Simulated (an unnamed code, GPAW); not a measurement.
**MnS2 (model structure): what the settings do to the optical spectrum**

How far do the settings move the optical read-outs of MnS2 (model structure)? The structure is a model built here, which may or may not match a known phase. The cell is first relaxed with the unnamed code.

Program: GPAW 26.7.0. Level of theory: DFT, PBE, plane-wave PAW (GPAW data sets), scalar-relativistic, RPA, optical limit. Results are calculated unless marked as measured.

## Step 1: Set-up

The cell holds 3 atoms: 1 Mn and 2 S. Its edges and angles: a = 3.597 Å, b = 3.597 Å, c = 28.577 Å, α = 90.0°, β = 90.0°, γ = 60.0°. All O replaced by S in a single layer of MnO2. Vacuum lies along c. The height across the vacuum is the one that the program set for its solve, not the one typed.

## Step 2: Relaxation

The structure was built or cut out here, so it is relaxed before any spectrum is computed.

This step: DFT, PBE, plane-wave PAW, default files, scalar-relativistic, relaxation (unnamed code).

input.yaml

```yaml
crystal:
  lattice:
    - [3.59691489, 2.9e-09, 0.0]
    - [1.7984574425, 3.1150196714, 0.0]
    - [0.0, 0.0, 17.89689073]
  atoms:
    - { symbol: Mn, position: [0.6666666667, 0.6666666667, 0.5], spin: 4.0 }
    - { symbol: S, position: [0.0, 0.0, 0.56672283] }
    - { symbol: S, position: [0.3333333333, 0.3333333333, 0.43327717] }
  periodic: [true, true, false]
magnetization:
  spin_polarized: true
kpoints:
  mp_grid: { grid: [7, 7, 1] }
scf:
  occupations: { method: fermi_dirac, width: 0.05 }
hamiltonian:
  xc: pbe
output:
  forces: true
  stress: true
  write_density: true
  write_potential: true
  elf: true
  volumetric_format: npy
relax:
  f_tol: 0.02
  max_steps: 50
  cell: {}
```

Started as:

```console
dft run input.yaml --threads 1 --pin off --max-ram 4096MiB --backend cpu --events-out ev --progress --plain --runs-dir out
```

Numbers of over 12 decimals in the logs are rounded to 6 here.

Output:

```text
[...]
cell:  # Å, volume = 275.0288 Å³
    - [3.333643, 2.6815981759570117e-9, 0]
    - [1.666821, 2.887019, 0]
    - [0, 0, 28.576525]
  atoms:
    - { symbol: Mn, position: [0.666667, 0.666667, 0.313140] }
    - { symbol: S, position: [7.686039413847715e-19, 3.07441577196432e-18, 0.359455] }
    - { symbol: S, position: [0.333333, 0.333333, 0.266825] }
[key lines of the parts left out:]
SCF converged after 12 iterations
Magnetization: 2.9348 μB (14.9674 up, 12.0326 down)
Free energy (F): -5704.666873 eV
Fermi energy:    -5.730290 eV
P = ½ c Tr σ = -0.0160 N/m
```

Run time: 46 s. Hardware: 1 thread of Arm Neoverse V2, shared host; peak memory 0.55 GiB.

With the open boundary the program solves in a cell lengthened to 28.6 Å along the normal; volumes below are of that cell.

Step by step:

```csv
step,energy less that of the first step (eV),largest force component (eV/Å),volume (Å³)
1,0.0000,0.0825,320.18
2,-0.1739,0.3052,296.22
3,-0.1286,1.1269,266.91
4,-0.2287,0.0784,281.74
5,-0.2336,0.0232,276.46
6,-0.2339,0.0042,275.03
7*,-0.2328,0.0043,275.03
```

Relaxation steps marked * repeat the geometry before them on a plane-wave basis chosen anew for their cell, so energy and pressure can jump there. Relaxation step 3 was tried and not accepted.

Forces are held to the 12 operations that the run works with; a distortion that breaks them can't arise in this run.

| cell as run | before | after | change |
| --- | --- | --- | --- |
| a (Å) | 3.597 | 3.334 | -7.3 % |
| b (Å) | 3.597 | 3.334 | -7.3 % |

The atoms that moved most (Å, along periodic axes as changes of fractional coordinates times the final cell, across vacuum about the mean position):

| atom | dx | dy | dz | length |
| --- | --- | --- | --- | --- |
| S3 | 0.000 | 0.000 | -0.129 | 0.129 |
| S2 | 0.000 | 0.000 | 0.129 | 0.129 |

The relaxed structure:

```xyz
3
Lattice="3.3336 0.0000 0.0000 1.6668 2.8870 0.0000 0.0000 0.0000 28.5765" Properties=species:S:1:pos:R:3
Mn    3.3336    1.9247    8.9484
S     0.0000    0.0000   10.2720
S     1.6668    0.9623    7.6249
```

The relaxation ends with a largest force component of 0.0043 eV/Å.

## Step 3: Ground state

First the ground state: is it a metal or has it a gap?

This step: DFT, PBE, plane-wave PAW (GPAW data sets), scalar-relativistic, ground state (GPAW 26.7.0).

The cell differs from the one that the last finished run ended in (c 28.577 → 17.897 Å).

gs.py

```python
from ase import Atoms
from ase.dft.bandgap import bandgap
from gpaw import GPAW, PW, FermiDirac

atoms = Atoms(['Mn', 'S', 'S'],
              cell=[[3.333642647702, 0.000000002707, 0.000000000000],
                    [1.666821321507, 2.887019221402, 0.000000000000],
                    [0.000000000000, 0.000000000000, 17.896890730000]],
              scaled_positions=[[0.666666666667, 0.666666666667, 0.500000000000],
                                [0.000000000000, 0.000000000000, 0.573952639200],
                                [0.333333333333, 0.333333333333, 0.426047360800]],
              pbc=[True, True, False])
atoms.set_initial_magnetic_moments([4.0, 0.0, 0.0])
atoms.calc = GPAW(mode=PW(400), xc='PBE', kpts={'size': (8, 8, 1), 'gamma': True},
                  occupations=FermiDirac(0.05), maxiter=150, txt='gs.txt')
print('energy (eV)', atoms.get_potential_energy())
print('Fermi level (eV)', atoms.calc.get_fermi_level())
print('valence electrons', atoms.calc.get_number_of_electrons())
print('gap (eV)', bandgap(atoms.calc, output=None)[0])
print('direct gap (eV)', bandgap(atoms.calc, direct=True, output=None)[0])
print('moments', atoms.get_magnetic_moments().round(3).tolist())
atoms.calc.write('gs.gpw')
```

Started as:

```console
OMP_NUM_THREADS=1 python gs.py
```

Output:

```text
__  _  _
 | _ |_)|_||  |
 |__||  | ||/\| - 26.7.0

Versions:
  Python: 3.12.14
  ASE:    3.29.0
  Numpy:  2.5.5
  Scipy:  1.18.1
  Libxc:  7.0.0

Input parameters:
  mode=PW(ecut=400.0),
  kpts=MonkhorstPack(size=(8, 8, 1), gamma=True),
  maxiter=150,
  occupations=Occupations(name='fermi-dirac', width=0.05, fixmagmom=False),
  xc=XC(name='PBE')

Diagonalizing LCAO Hamiltonian
Converting LCAO to pw mode

[...]
|         18 |         3.277 |     0.000 |         3.304 |     0.000 |
|        ... |               |           |               |           |
|         20 |         4.112 |     0.000 |         4.324 |     0.000 |

No gap
No difference between direct/indirect transitions
vacuum-level: 3.596  # V

--- standard output ---
energy (eV) -19.536946
Fermi level (eV) -2.133141
valence electrons 27.0
gap (eV) 0.0
direct gap (eV) 0.0
moments [2.828, -0.019, -0.019]
[key lines of the parts left out:]
Converged in 18 steps
Free energy:     -19.541381
dipole moment: (-15.929029, -9.196629, 0.000005)  # |e|*Ang
```

Read-outs, printed or worked out from the files:

```
energy       : -19.54 eV
Fermi energy : -2.133 eV
electrons    : 27
site moments : 2.828, -0.019, -0.019 μB
```

There are states at the Fermi level within the smearing, so the occupations stay smeared and the carriers get a Drude term.

## Step 4: Bands for the response

The response needs many more empty bands than the density does.

This step: DFT, PBE, plane-wave PAW (GPAW data sets), scalar-relativistic, bands at fixed density (GPAW 26.7.0).

nscf.py

```python
from ase.dft.bandgap import bandgap
from gpaw import GPAW, FermiDirac

calc = GPAW('gs.gpw').fixed_density(kpts={'size': (30, 30, 1), 'gamma': True}, nbands=53, convergence={'bands': 47},
                                    occupations=FermiDirac(0.05), txt='nscf.txt')
print('gap (eV)', bandgap(calc, output=None)[0])
print('direct gap (eV)', bandgap(calc, direct=True, output=None)[0])
print('top band over the Fermi level (eV)', min(calc.get_eigenvalues(kpt=k)[46] for k in range(len(calc.get_ibz_k_points()))) - calc.get_fermi_level())
calc.write('full.gpw', mode='all')
```

Started as:

```console
OMP_NUM_THREADS=1 python nscf.py
```

Output:

```text
Diagonalizing LCAO Hamiltonian
Converting LCAO to pw mode
convergence criteria:
- Maximum integral of absolute [eigenst]ate change: 4e-08 eV^2 / valence electron
maximum number of iterations: 150

SCF iterations
|iter     |      energy | eigst |  dens |  magmom |
|iter:   1||             | +3.37 |       |  +2.9367|
|iter:   2||             | +2.08 |       |  +2.9367|
|iter:   3||             | +1.26 |       |  +2.9367|
[...]
|iter:  14||             | -6.78 |       |  +2.9367|
|iter:  15||             | -7.18 |       |  +2.9367|
|iter:  16||             | -7.53c|       |  +2.9367|
SCF steps: 16
  __  _  _
 | _ |_)|_||  |
 |__||  | ||/\| - 26.7.0

Versions:
  Python: 3.12.14
  ASE:    3.29.0
  Numpy:  2.5.5
  Scipy:  1.18.1
  Libxc:  7.0.0

Input parameters:
  mode=PW(ecut=400.0),
  convergence={'bands': 47},
  gpts=array([16, 16, 84]),
  kpts=MonkhorstPack(size=(30, 30, 1), gamma=True),
  maxiter=150,
  nbands=53,
  occupations=Occupations(name='fermi-dirac', width=0.05, fixmagmom=False),
  parallel={},
  xc=XC(name='PBE')

--- standard output ---
gap (eV) 0.0
direct gap (eV) 0.0
top band over the Fermi level (eV) 18.394465
```

## Step 5: Dielectric function, RPA

Local fields let the induced charge screen the field inside the cell, which as a rule lowers ε, most along directions where the density is uneven.

This step: DFT, PBE, plane-wave PAW (GPAW data sets), scalar-relativistic, RPA, optical limit (GPAW 26.7.0).

df.py

```python
from gpaw.response.df import DielectricFunction

df = DielectricFunction('full.gpw', frequencies={'type': 'nonlinear', 'domega0': 0.03, 'omega2': 8},
                        ecut=50,
                        eta=0.05,
                        nbands=47,
                        truncation='2D',
                        rate=0.1,
                        txt='df.txt')
for direction in ['x', 'z']:
    df.get_polarizability(xc='RPA', direction=direction, filename=f'df_{direction}.csv')
```

Started as:

```console
OMP_NUM_THREADS=1 python df.py
```

Output:

```text
Using integrator: PointIntegrator
NonLinearFrequencyDescriptor(from 0.000 to 105.287 eV, 545 points)
Nonperiodic BCs:  [False False  True]
Using integrator: PointIntegrator
NonLinearFrequencyDescriptor(from 0.000 to 105.287 eV, 545 points)
Nonperiodic BCs:  [False False  True]
Using integrator: PointIntegrator

Calculating chi0 body with:
    Ground state adapter containing:
    Number of spins: 2
    Number of kpoints: 900
    Number of irreducible kpoints: 91
    Number of completely occupied states: 10
    Number of partially occupied states: 15

[...]
Integral kind: spectral function wings

Calculating drude chi0 with:
    Number of frequency points:545
    Plasma frequency decay rate: 0.1 eV

    Ground state adapter containing:
    Number of spins: 2
    Number of kpoints: 900
    Number of irreducible kpoints: 91
    Number of completely occupied states: 10
    Number of partially occupied states: 15

Symmetries of q_c:
    Direct symmetries (Uq -> q): 6
    Indirect symmetries (TUq -> q): 6
In total 12 allowed symmetries.

91 groups of equivalent kpoints. 89.888889% reduction.

Integral kind: intraband
Plasma frequency:
[[0.7 +0.j 0.  -0.j 0.  -0.j]
 [0.  -0.j 0.7 +0.j 0.  +0.j]
 [0.  -0.j 0.  +0.j 0.03-0.j]]
```

The absorbance of the free sheet, E ∥ x has structure finer than the step of the table below, so its rows give means over 0.5 eV, whole bins alone (the curve runs from 0.305 to 18.4 eV). Peaks (eV: height): 1.91: 11.9, 3.34: 11.2, 4.33: 9.63, 5.56: 6.68, 7.38: 6.63, 9.02: 8.48, 10.59: 10.4.

Sum at mesh points, not converged in k. Table of absorbance of the free sheet, E ∥ x by photon energy; means over each step:

| photon energy (eV) | absorbance of the free sheet, E ∥ x (%) |
| --- | --- |
| 1.0 | 2.41 |
| 1.5 | 6.99 |
| 2.0 | 10.1 |
| 2.5 | 6.61 |
| 3.0 | 9.07 |
| 3.5 | 9.57 |
| 4.0 | 8.23 |
| 4.5 | 7.45 |
| 5.0 | 5.68 |
| 5.5 | 5.79 |
| 6.0 | 4.83 |
| 6.5 | 3.79 |
| 7.0 | 4.23 |
| 7.5 | 5.70 |
| 8.0 | 6.31 |
| 8.5 | 6.64 |
| 9.0 | 7.52 |
| 9.5 | 7.47 |
| 10.0 | 8.89 |
| 10.5 | 9.83 |
| 11.0 | 9.66 |
| 11.5 | 9.01 |
| 12.0 | 8.45 |
| 12.5 | 8.50 |
| 13.0 | 7.33 |
| 13.5 | 6.16 |
| 14.0 | 5.38 |
| 14.5 | 4.83 |
| 15.0 | 4.77 |
| 15.5 | 5.00 |
| 16.0 | 5.12 |
| 16.5 | 5.14 |
| 17.0 | 5.10 |
| 17.5 | 4.43 |
| 18.0 | 3.91 |

## Step 6: Local-field cutoff, 130 eV

Local fields come from the short-wavelength part of the response; the cutoff sets how many plane waves describe it.

df.py

```python
from gpaw.response.df import DielectricFunction

df = DielectricFunction('full.gpw', frequencies={'type': 'nonlinear', 'domega0': 0.03, 'omega2': 8},
                        ecut=130,
                        eta=0.05,
                        nbands=47,
                        truncation='2D',
                        rate=0.1,
                        txt='df.txt')
for direction in ['z']:
    df.get_polarizability(xc='RPA', direction=direction, filename=f'df_{direction}.csv')
```

Started as:

```console
OMP_NUM_THREADS=1 python df.py
```

Output:

```text
Using integrator: PointIntegrator
NonLinearFrequencyDescriptor(from 0.000 to 105.287 eV, 545 points)
Nonperiodic BCs:  [False False  True]
Using integrator: PointIntegrator
NonLinearFrequencyDescriptor(from 0.000 to 105.287 eV, 545 points)
Nonperiodic BCs:  [False False  True]
Using integrator: PointIntegrator

Calculating chi0 body with:
    Ground state adapter containing:
    Number of spins: 2
    Number of kpoints: 900
    Number of irreducible kpoints: 91
    Number of completely occupied states: 10
    Number of partially occupied states: 15

[...]
Integral kind: spectral function wings

Calculating drude chi0 with:
    Number of frequency points:545
    Plasma frequency decay rate: 0.1 eV

    Ground state adapter containing:
    Number of spins: 2
    Number of kpoints: 900
    Number of irreducible kpoints: 91
    Number of completely occupied states: 10
    Number of partially occupied states: 15

Symmetries of q_c:
    Direct symmetries (Uq -> q): 6
    Indirect symmetries (TUq -> q): 6
In total 12 allowed symmetries.

91 groups of equivalent kpoints. 89.888889% reduction.

Integral kind: intraband
Plasma frequency:
[[0.7 +0.j 0.  -0.j 0.  -0.j]
 [0.  -0.j 0.7 +0.j 0.  +0.j]
 [0.  -0.j 0.  +0.j 0.03-0.j]]
```

The runs together. Im polarisability per area against photon energy; read off at these points:

| photon energy (eV) | base run (Å) | local-field cutoff, 130 eV (Å) |
| --- | --- | --- |
| 0.50 | 0.00329 | 0.00327 |
| 1.00 | 0.00157 | 0.00151 |
| 1.50 | 0.00957 | 0.00929 |
| 2.00 | 0.0226 | 0.0217 |
| 2.50 | 0.0171 | 0.0169 |
| 3.00 | 0.0215 | 0.0208 |
| 3.50 | 0.0302 | 0.0295 |
| 4.00 | 0.0121 | 0.0123 |
| 4.50 | 0.00916 | 0.00940 |
| 5.00 | 0.0128 | 0.0134 |
| 5.50 | 0.0127 | 0.0134 |
| 6.00 | 0.0174 | 0.0187 |
| 6.50 | 0.118 | 0.116 |
| 7.00 | 0.0779 | 0.0771 |
| 7.50 | 0.0691 | 0.0680 |
| 8.00 | 0.177 | 0.175 |
| 8.50 | 0.138 | 0.138 |
| 9.00 | 0.0847 | 0.0850 |
| 9.50 | 0.0662 | 0.0658 |
| 10.00 | 0.0820 | 0.0795 |
| 10.50 | 0.109 | 0.108 |
| 11.00 | 0.110 | 0.111 |
| 11.50 | 0.128 | 0.129 |
| 12.00 | 0.155 | 0.154 |
| 12.50 | 0.178 | 0.178 |
| 13.00 | 0.173 | 0.173 |
| 13.50 | 0.169 | 0.169 |
| 14.00 | 0.186 | 0.188 |
| 14.50 | 0.199 | 0.200 |
| 14.59 | 0.203 | 0.204 |
| 15.00 | 0.164 | 0.164 |
| 15.50 | 0.203 | 0.203 |
| 16.00 | 0.222 | 0.225 |
| 16.50 | 0.237 | 0.239 |
| 17.00 | 0.275 | 0.277 |
| 17.50 | 0.267 | 0.270 |
| 18.00 | 0.390 | 0.392 |

The most distinct maxima of the Im polarisability per area (base run) lie at 6.55 and 7.97 eV, the highest at 7.97 eV. 

## Step 7: Broadening, 0.3 eV

The broadening is typed; it stands in for lifetimes and for the finite mesh, and it sets peak heights.

df.py

```python
from gpaw.response.df import DielectricFunction

df = DielectricFunction('full.gpw', frequencies={'type': 'nonlinear', 'domega0': 0.03, 'omega2': 8},
                        ecut=50,
                        eta=0.3,
                        nbands=47,
                        truncation='2D',
                        rate=0.1,
                        txt='df.txt')
for direction in ['x']:
    df.get_polarizability(xc='RPA', direction=direction, filename=f'df_{direction}.csv')
```

Started as:

```console
OMP_NUM_THREADS=1 python df.py
```

Output:

```text
Using integrator: PointIntegrator
NonLinearFrequencyDescriptor(from 0.000 to 105.287 eV, 545 points)
Nonperiodic BCs:  [False False  True]
Using integrator: PointIntegrator
NonLinearFrequencyDescriptor(from 0.000 to 105.287 eV, 545 points)
Nonperiodic BCs:  [False False  True]
Using integrator: PointIntegrator

Calculating chi0 body with:
    Ground state adapter containing:
    Number of spins: 2
    Number of kpoints: 900
    Number of irreducible kpoints: 91
    Number of completely occupied states: 10
    Number of partially occupied states: 15

[...]
Integral kind: spectral function wings

Calculating drude chi0 with:
    Number of frequency points:545
    Plasma frequency decay rate: 0.1 eV

    Ground state adapter containing:
    Number of spins: 2
    Number of kpoints: 900
    Number of irreducible kpoints: 91
    Number of completely occupied states: 10
    Number of partially occupied states: 15

Symmetries of q_c:
    Direct symmetries (Uq -> q): 6
    Indirect symmetries (TUq -> q): 6
In total 12 allowed symmetries.

91 groups of equivalent kpoints. 89.888889% reduction.

Integral kind: intraband
Plasma frequency:
[[0.7 +0.j 0.  -0.j 0.  -0.j]
 [0.  -0.j 0.7 +0.j 0.  +0.j]
 [0.  -0.j 0.  +0.j 0.03-0.j]]
```

This step gave:

| Quantity | Value |
| --- | --- |
| strongest absorbance peak | 10.73 eV |
| peak absorbance | 9.337 % |

The absorbance of the free sheet has structure finer than the step of the table below, so its rows give means over 0.5 eV, whole bins alone (the curve runs from 0.305 to 18.4 eV). Peaks (eV: height): base run 1.91: 11.9, 3.34: 11.2, 4.33: 9.63, 5.56: 6.68, 7.38: 6.63, 9.02: 8.48, 10.59: 10.4; broadening, 0.3 eV 1.95: 8.15, 3.30: 8.97, 10.74: 9.34.

The runs together. Table of absorbance of the free sheet by photon energy; means over each step:

| photon energy (eV) | base run (%) | broadening, 0.3 eV (%) |
| --- | --- | --- |
| 1.0 | 2.41 | 2.58 |
| 1.5 | 6.99 | 5.70 |
| 2.0 | 10.1 | 7.94 |
| 2.5 | 6.61 | 7.25 |
| 3.0 | 9.07 | 8.24 |
| 3.5 | 9.57 | 8.72 |
| 4.0 | 8.23 | 8.08 |
| 4.5 | 7.45 | 7.25 |
| 5.0 | 5.68 | 6.13 |
| 5.5 | 5.79 | 5.80 |
| 6.0 | 4.83 | 5.19 |
| 6.5 | 3.79 | 4.51 |
| 7.0 | 4.23 | 4.81 |
| 7.5 | 5.70 | 5.64 |
| 8.0 | 6.31 | 6.18 |
| 8.5 | 6.64 | 6.69 |
| 9.0 | 7.52 | 7.23 |
| 9.5 | 7.47 | 7.67 |
| 10.0 | 8.89 | 8.49 |
| 10.5 | 9.83 | 9.15 |
| 11.0 | 9.66 | 9.17 |
| 11.5 | 9.01 | 8.75 |
| 12.0 | 8.45 | 8.36 |
| 12.5 | 8.50 | 8.06 |
| 13.0 | 7.33 | 7.27 |
| 13.5 | 6.16 | 6.35 |
| 14.0 | 5.38 | 5.66 |
| 14.5 | 4.83 | 5.18 |
| 15.0 | 4.77 | 5.02 |
| 15.5 | 5.00 | 5.08 |
| 16.0 | 5.12 | 5.12 |
| 16.5 | 5.14 | 5.10 |
| 17.0 | 5.10 | 4.95 |
| 17.5 | 4.43 | 4.52 |
| 18.0 | 3.91 | 4.14 |

## Step 8: Fewer bands

Against step 5, at the same geometry, the band count changes.

How many empty bands does the window need?

Edit df.py of step 7 so:

```diff
@@ -4,4 +4,4 @@
                         ecut=50,
-                        eta=0.3,
-                        nbands=47,
+                        eta=0.05,
+                        nbands=25,
                         truncation='2D',
```

Started as:

```console
OMP_NUM_THREADS=1 python df.py
```

Output:

```text
Using integrator: PointIntegrator
NonLinearFrequencyDescriptor(from 0.000 to 92.916 eV, 534 points)
Nonperiodic BCs:  [False False  True]
Using integrator: PointIntegrator
NonLinearFrequencyDescriptor(from 0.000 to 92.916 eV, 534 points)
Nonperiodic BCs:  [False False  True]
Using integrator: PointIntegrator

Calculating chi0 body with:
    Ground state adapter containing:
    Number of spins: 2
    Number of kpoints: 900
    Number of irreducible kpoints: 91
    Number of completely occupied states: 10
    Number of partially occupied states: 15

[...]
Integral kind: spectral function wings

Calculating drude chi0 with:
    Number of frequency points:534
    Plasma frequency decay rate: 0.1 eV

    Ground state adapter containing:
    Number of spins: 2
    Number of kpoints: 900
    Number of irreducible kpoints: 91
    Number of completely occupied states: 10
    Number of partially occupied states: 15

Symmetries of q_c:
    Direct symmetries (Uq -> q): 6
    Indirect symmetries (TUq -> q): 6
In total 12 allowed symmetries.

91 groups of equivalent kpoints. 89.888889% reduction.

Integral kind: intraband
Plasma frequency:
[[0.7 +0.j 0.  -0.j 0.  -0.j]
 [0.  -0.j 0.7 +0.j 0.  +0.j]
 [0.  -0.j 0.  +0.j 0.03-0.j]]
```

The runs together. Absorbance of the free sheet against photon energy; read off at these points:

| photon energy (eV) | base run (%) | fewer bands (%) |
| --- | --- | --- |
| 0.50 | 1.63 | 1.63 |
| 1.00 | 2.68 | 2.68 |
| 1.50 | 6.69 | 6.69 |
| 1.91 | 11.9 | 11.9 |
| 2.00 | 9.32 | 9.31 |
| 2.50 | 6.70 | 6.72 |
| 3.00 | 9.43 | 9.44 |
| 3.34 | 11.1 | 11.2 |
| 3.50 | 9.06 | 9.11 |
| 4.00 | 7.82 | 7.89 |
| 4.33 | 9.63 | 9.66 |
| 4.50 | 6.98 | 7.04 |
| 5.00 | 5.20 | 5.23 |
| 5.50 | 5.88 | 5.88 |
| 6.00 | 4.94 | - |
| 6.50 | 4.24 | - |
| 7.00 | 4.09 | - |
| 7.50 | 5.83 | - |
| 8.00 | 6.39 | - |
| 8.50 | 6.58 | - |
| 9.00 | 8.30 | - |
| 9.50 | 7.28 | - |
| 10.00 | 8.72 | - |
| 10.50 | 9.99 | - |
| 10.59 | 10.4 | - |
| 11.00 | 9.52 | - |
| 11.50 | 9.23 | - |
| 12.00 | 8.62 | - |
| 12.50 | 8.65 | - |
| 13.00 | 7.40 | - |
| 13.50 | 6.15 | - |
| 14.00 | 5.19 | - |
| 14.50 | 4.66 | - |
| 15.00 | 4.77 | - |
| 15.50 | 5.00 | - |
| 16.00 | 5.16 | - |
| 16.50 | 5.12 | - |
| 17.00 | 5.08 | - |
| 17.50 | 4.45 | - |
| 18.00 | 3.82 | - |

(Part 1 of 2 ends here.)

[Machine, clock and banner lines and Python warnings are left out of the logs.]

[Logs are printed without paths, hosts, clocks, repeated set-up lines and the standing remarks that a program may print on its own settings, such as how far it seeks lower states.]

[Hosts, paths, dates, database ids (printed as entryN), source tags and the programs' standing remarks are cut or masked in the printed files.]
